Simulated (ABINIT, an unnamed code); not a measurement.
# Sr2H6Ru (Fm-3m): bands and cutoff in G0W0 with ABINIT, part 2 of 2

What does each rung of G0W0 on Sr2H6Ru (Fm-3m) buy?

ABINIT 10.8.3; LDA and many-body steps on it, plane waves. Known limits of the many-body steps: not at the basis limit; no spin polarisation; d states lean on the start; no spin-orbit coupling; coarse k mesh.

So far. Step 3 (Screening, 2×2×2 mesh, 43 bands, screening to 62.6 eV): Local fields lower ε∞ by 16 %. On a Γ-centred mesh this coarse the value itself is usually too large, while a short band sum pulls it down. Step 4 (43 bands, 62.6 eV): The gap on the mesh goes from 2.09 eV to 3.29 eV, a correction of +1.20 eV.

**6. 93 bands, 114.3 eV**

This step: G0W0 on LDA, plane waves, norm-conserving pseudopotentials.

run.abi reads:

```
acell 3*1.0 Angstrom
rprim 
  0.000000000000 3.800000000000 3.800000000000
  3.800000000000 0.000000000000 3.800000000000
  3.800000000000 3.800000000000 -0.000000000000
ntypat 3
znucl 38 1 44
natom 9
typat 1 1 2 2 2 2 2 2 3
xred 
  0.250000000000 0.250000000000 0.250000000000
  0.750000000000 0.750000000000 0.750000000000
  0.777000000000 0.223000000000 0.223000000000
  0.223000000000 0.777000000000 0.223000000000
  0.223000000000 0.777000000000 0.777000000000
  0.777000000000 0.223000000000 0.777000000000
  0.223000000000 0.223000000000 0.777000000000
  0.777000000000 0.777000000000 0.223000000000
  0.000000000000 0.000000000000 0.000000000000
pp_dirpath "pseudos"
pseudos "Sr.upf, H.upf, Ru.upf"
ecut 40
ngkpt 2 2 2
nshiftk 1
shiftk 0 0 0
kptopt 1
chksymbreak 0
istwfk *1
occopt 1
irdwfk 1
optdriver 4
nband 93
gwcalctyp 0
ecutsigx 40
symsigma 1
nkptgw 2
kptgw 
  0.0000000000 0.0000000000 0.0000000000
  0.5000000000 0.5000000000 0.0000000000
bdgw 
  19 23
  20 23
ecuteps 4.2
irdscr 1
ppmodel 1
indata_prefix "in"
outdata_prefix "out"
tmpdata_prefix "tmp"
```

On the command line:

```sh
> OMP_NUM_THREADS=1 mpirun -n 4 abinit run.abi > log
```

Numbers of over 12 decimals in the logs are rounded to 6 here.

The program printed:

```text
.Version 10.8.3 of ABINIT. v10.8.2 released Aug 2026.

 Symmetries : space group Fm -3 m (#225); Bravais cF (face-center cubic)
[... echo of the input left out ...]
== DATASET  1 ==================================================================
-   mpi_nproc: 4, omp_nthreads: 1 (-1 if OMP is not activated)

--- !DatasetInfo
iteration_state: {dtset: 1, }
dimensions: {natom: 9, nkpt: 3, mband: 93, nsppol: 1, nspinor: 1, nspden: 1, mpw: 8952, }
cutoff_energies: {ecut:  40.0, pawecutdg:  -1.0, }
electrons: {nelect:   4.20000000E+01, charge:   0.00000000E+00, occopt:   1.00000000E+00, tsmear:   1.00000000E-02, }

 SIGMA: Calculation of the GW corrections

 Based on a program developped by R.W. Godby, V. Olevano, G. Onida, and L. Reining.
 Incorporated in ABINIT by V. Olevano, G.-M. Rignanese, and M. Torrent.
.Using double precision arithmetic ; gwpc =  8

[... cell and pseudopotentials left out ...]
--------------------------------------------------------------------------------

 ==== K-mesh for the wavefunctions ====
 Number of points in the irreducible wedge :     3
[... list of points left out ...]
 Together with 48 symmetry operations and time-reversal symmetry
 yields     8 points in the full Brillouin Zone.

 ==== Q-mesh for screening function ====
 Number of points in the irreducible wedge :     3
[... list of points left out ...]
 Together with 48 symmetry operations and time-reversal symmetry
 yields     8 points in the full Brillouin Zone.

 vcoul_init : cutoff-mode = AUXILIARY_FUNCTION
 q-points for optical limit:   1
     1)      0.000010    0.000020    0.000030
 setmesh: FFT mesh size selected  =    60x   60x   60
          total number of points  =       216000

 Number of electrons calculated from density =   42.0000; Expected =   42.0000
[...]
number of omega for Sigma on real axis              0
 max omega for Sigma on real axis  [eV]           0.00
 zcut for avoiding poles [eV]                     0.10

 EPSILON^-1 parameters (SCR file):
 dimension of the eps^-1 matrix on file            307
 dimension of the eps^-1 matrix used               307
 number of plane-waves for wavefunctions          8873
 number of bands                                    93
 number of q-points in IBZ                           3
 number of frequencies                               2
 number of real frequencies                          1
 number of imag frequencies                          1

 matrix elements of self-energy operator (all in [eV])

 Perturbative Calculation

--- !SelfEnergy_ee
iteration_state: {dtset: 1, }
kpoint     : [   0.000,    0.000,    0.000, ]
spin       : 1
KS_gap     :    3.716
QP_gap     :    5.184
Delta_QP_KS:    1.468
data: !SigmaeeData |
     Band     E0 <VxcDFT>   SigX SigC(E0)      Z dSigC/dE  Sig(E)    E-E0       E
       19   4.731 -18.587 -21.930   3.827   0.782  -0.279 -18.209   0.379   5.110
       20   4.731 -18.587 -21.930   3.827   0.782  -0.279 -18.209   0.379   5.110
       21   4.731 -18.587 -21.930   3.827   0.782  -0.279 -18.209   0.379   5.110
[...]
--- !SelfEnergy_ee
iteration_state: {dtset: 1, }
kpoint     : [   0.500,    0.500,    0.000, ]
spin       : 1
KS_gap     :    2.154
QP_gap     :    3.293
Delta_QP_KS:    1.139
data: !SigmaeeData |
     Band     E0 <VxcDFT>   SigX SigC(E0)      Z dSigC/dE  Sig(E)    E-E0       E
[...]
22   6.824 -13.676  -8.905  -2.896   0.823  -0.215 -12.133   1.543   8.367
       23   8.111 -10.143  -4.778  -3.498   0.839  -0.192  -8.576   1.567   9.678

== END DATASET(S) ==============================================================
================================================================================

 -outvars: echo values of variables after computation  --------
           etotal      0.0000000000E+00
            nband          93
             nkpt           3
          spgroup         225
 [... the other variables as echoed above ...]

 Calculation completed.
```

Numbers from this step:

```yaml
g0w0_gap_on_the_points_computed: 3.257 eV
starting_gap_on_the_mesh: 2.093 eV
k_of_the_valence_top: 0, 0, 0
k_of_the_conduction_bottom: 0.5, 0.5, 0
z_at_the_valence_top: 0.782
z_at_the_conduction_bottom: 0.823
least_direct_g0w0_gap_on_the_computed_points: 3.293 eV
```

Against G0W0 in ABINIT (2×2×2 mesh, 43 bands, screening to 62.6 eV, Godby-Needs plasmon pole), the gap moves by −0.032 eV.

**7. Screening, 2×2×2 mesh, 199 bands, screening to 176.9 eV**

This step: RPA screening on LDA, plane waves, norm-conserving pseudopotentials.

run.abi, as its differences from that of step 6:

```diff
@@ -30,17 +30,8 @@
 irdwfk 1
-optdriver 4
-nband 93
-gwcalctyp 0
-ecutsigx 40
-symsigma 1
-nkptgw 2
-kptgw 
-  0.0000000000 0.0000000000 0.0000000000
-  0.5000000000 0.5000000000 0.0000000000
-bdgw 
-  19 23
-  20 23
-ecuteps 4.2
-irdscr 1
-ppmodel 1
+optdriver 3
+nband 199
+ecuteps 6.5
+inclvkb 2
+awtr 1
+symchi 1
 indata_prefix "in"
```

The program printed:

```text
.Version 10.8.3 of ABINIT. v10.8.2 released Aug 2026.

 Symmetries : space group Fm -3 m (#225); Bravais cF (face-center cubic)
[... echo of the input left out ...]
== DATASET  1 ==================================================================
-   mpi_nproc: 4, omp_nthreads: 1 (-1 if OMP is not activated)

--- !DatasetInfo
iteration_state: {dtset: 1, }
dimensions: {natom: 9, nkpt: 3, mband: 199, nsppol: 1, nspinor: 1, nspden: 1, mpw: 8952, }
cutoff_energies: {ecut:  40.0, pawecutdg:  -1.0, }
[...]
--------------------------------------------------------------------------------
[... chi0 elements left out ...]
 For q-point:  0.000010 0.000020 0.000030
  dielectric constant =   4.5918
  dielectric constant without local fields =   5.5829

  Average fulfillment of the sum rule on Im[epsilon] for q-point    1 :     78.67  [%]
[... wings left out ...]
  q-point number  2        q = ( 0.500000, 0.000000, 0.000000) [r.l.u.]
--------------------------------------------------------------------------------
[... chi0 elements left out ...]
  Average fulfillment of the sum rule on Im[epsilon] for q-point    2 :     82.88  [%]

 [... 1 further q-points ...]
```

Numbers from this step:

```
ε∞ with local fields, on this mesh, along the program's q direction : 4.592
the same without local fields                                       : 5.583
plasma frequency                                                    : 22.97 eV
plane waves in the screening matrix                                 : 561
```

**8. 199 bands, 176.9 eV**

This step: G0W0 on LDA, plane waves, norm-conserving pseudopotentials.

run.abi, as its differences from that of step 7:

```diff
@@ -30,8 +30,17 @@
 irdwfk 1
-optdriver 3
+optdriver 4
 nband 199
+gwcalctyp 0
+ecutsigx 40
+symsigma 1
+nkptgw 2
+kptgw 
+  0.0000000000 0.0000000000 0.0000000000
+  0.5000000000 0.5000000000 0.0000000000
+bdgw 
+  19 23
+  20 23
 ecuteps 6.5
-inclvkb 2
-awtr 1
-symchi 1
+irdscr 1
+ppmodel 1
 indata_prefix "in"
```

The program printed:

```text
.Version 10.8.3 of ABINIT. v10.8.2 released Aug 2026.

 Symmetries : space group Fm -3 m (#225); Bravais cF (face-center cubic)
[... echo of the input left out ...]
== DATASET  1 ==================================================================
-   mpi_nproc: 4, omp_nthreads: 1 (-1 if OMP is not activated)

--- !DatasetInfo
iteration_state: {dtset: 1, }
dimensions: {natom: 9, nkpt: 3, mband: 199, nsppol: 1, nspinor: 1, nspden: 1, mpw: 8952, }
cutoff_energies: {ecut:  40.0, pawecutdg:  -1.0, }
[...]
Band     E0 <VxcDFT>   SigX SigC(E0)      Z dSigC/dE  Sig(E)    E-E0       E
[...]
22   6.824 -13.676  -8.905  -3.241   0.818  -0.222 -12.424   1.252   8.076
       23   8.111 -10.143  -4.778  -3.868   0.836  -0.197  -8.892   1.251   9.362

== END DATASET(S) ==============================================================
================================================================================

 -outvars: echo values of variables after computation  --------
           etotal      0.0000000000E+00
            nband         199
             nkpt           3
          spgroup         225
 [... the other variables as echoed above ...]

 Calculation completed.
```

Numbers from this step:

- G0W0 gap on the points computed: 3.294 eV
- starting gap on the mesh: 2.093 eV
- k of the valence top: 0, 0, 0
- k of the conduction bottom: 0.5, 0.5, 0
- least direct G0W0 gap on the computed points: 3.33 eV

Against G0W0 in ABINIT (2×2×2 mesh, 93 bands, screening to 114.3 eV, Godby-Needs plasmon pole), the gap moves by +0.037 eV.

**9. The runs together**

```tsv
run	mesh	bands	screening cutoff (eV)	DFT gap (eV)	gap on the mesh (eV)	direct (eV)	ε∞ used
43 bands, 62.6 eV	2×2×2	43	62.6	2.093	3.289	3.321	4.57
93 bands, 114.3 eV	2×2×2	93	114.3	2.093	3.257	3.293	4.59
199 bands, 176.9 eV	2×2×2	199	176.9	2.093	3.294	3.330	4.59
```

**10. Summary of results**

```
43 bands, 62.6 eV   : 3.289 eV
93 bands, 114.3 eV  : 3.257 eV
199 bands, 176.9 eV : 3.294 eV
known limits        : not at the basis limit; no spin polarisation; d states lean on the start; no spin-orbit coupling; coarse k mesh
```

In words: From the first rung to the last the gap moves by +0.01 eV. The gap turns back along the series, so no limit is drawn from it. In the G0W0 runs levels were corrected at 2 k points alone, so a gap called «on the mesh» is the least over those, and an edge elsewhere would be missed. The 2×2×2 mesh is coarse for this cell, which bears on the long-range parts of exchange and screening. The runs have no spin polarisation. For a closed low-spin shell that is the natural state; where a d or f shell is open it is a constraint, and the gap is then not the crystal's own. With d states at the gap, one-shot GW leans hard on its start. The many-body steps are scalar-relativistic: spin-orbit coupling is not in them.

[Paths, hosts, dates, memory and timing lines, banners, echoed tables and standing remarks are left out of the program output.]

[Logs are printed without paths, hosts, clocks, repeated set-up lines and the standing remarks that a program may print on its own settings, such as how far it seeks lower states.]

[Runs of the session that timed out or met a known fault of the program may be left out.]

[Hosts, paths, dates, database ids (printed as entryN), source tags and the programs' standing remarks are cut or masked in the printed files.]

[G0W0 gaps are taken among the corrected bands and points alone; a level outside them can change the order at an edge.]

[Where the unnamed code stands beside ABINIT at settings called matched, ABINIT's density can come from a denser mesh and the files from another edition; pairs whose starting gaps differed by over 0.03 eV were left out, so agreement reads better than it is.]
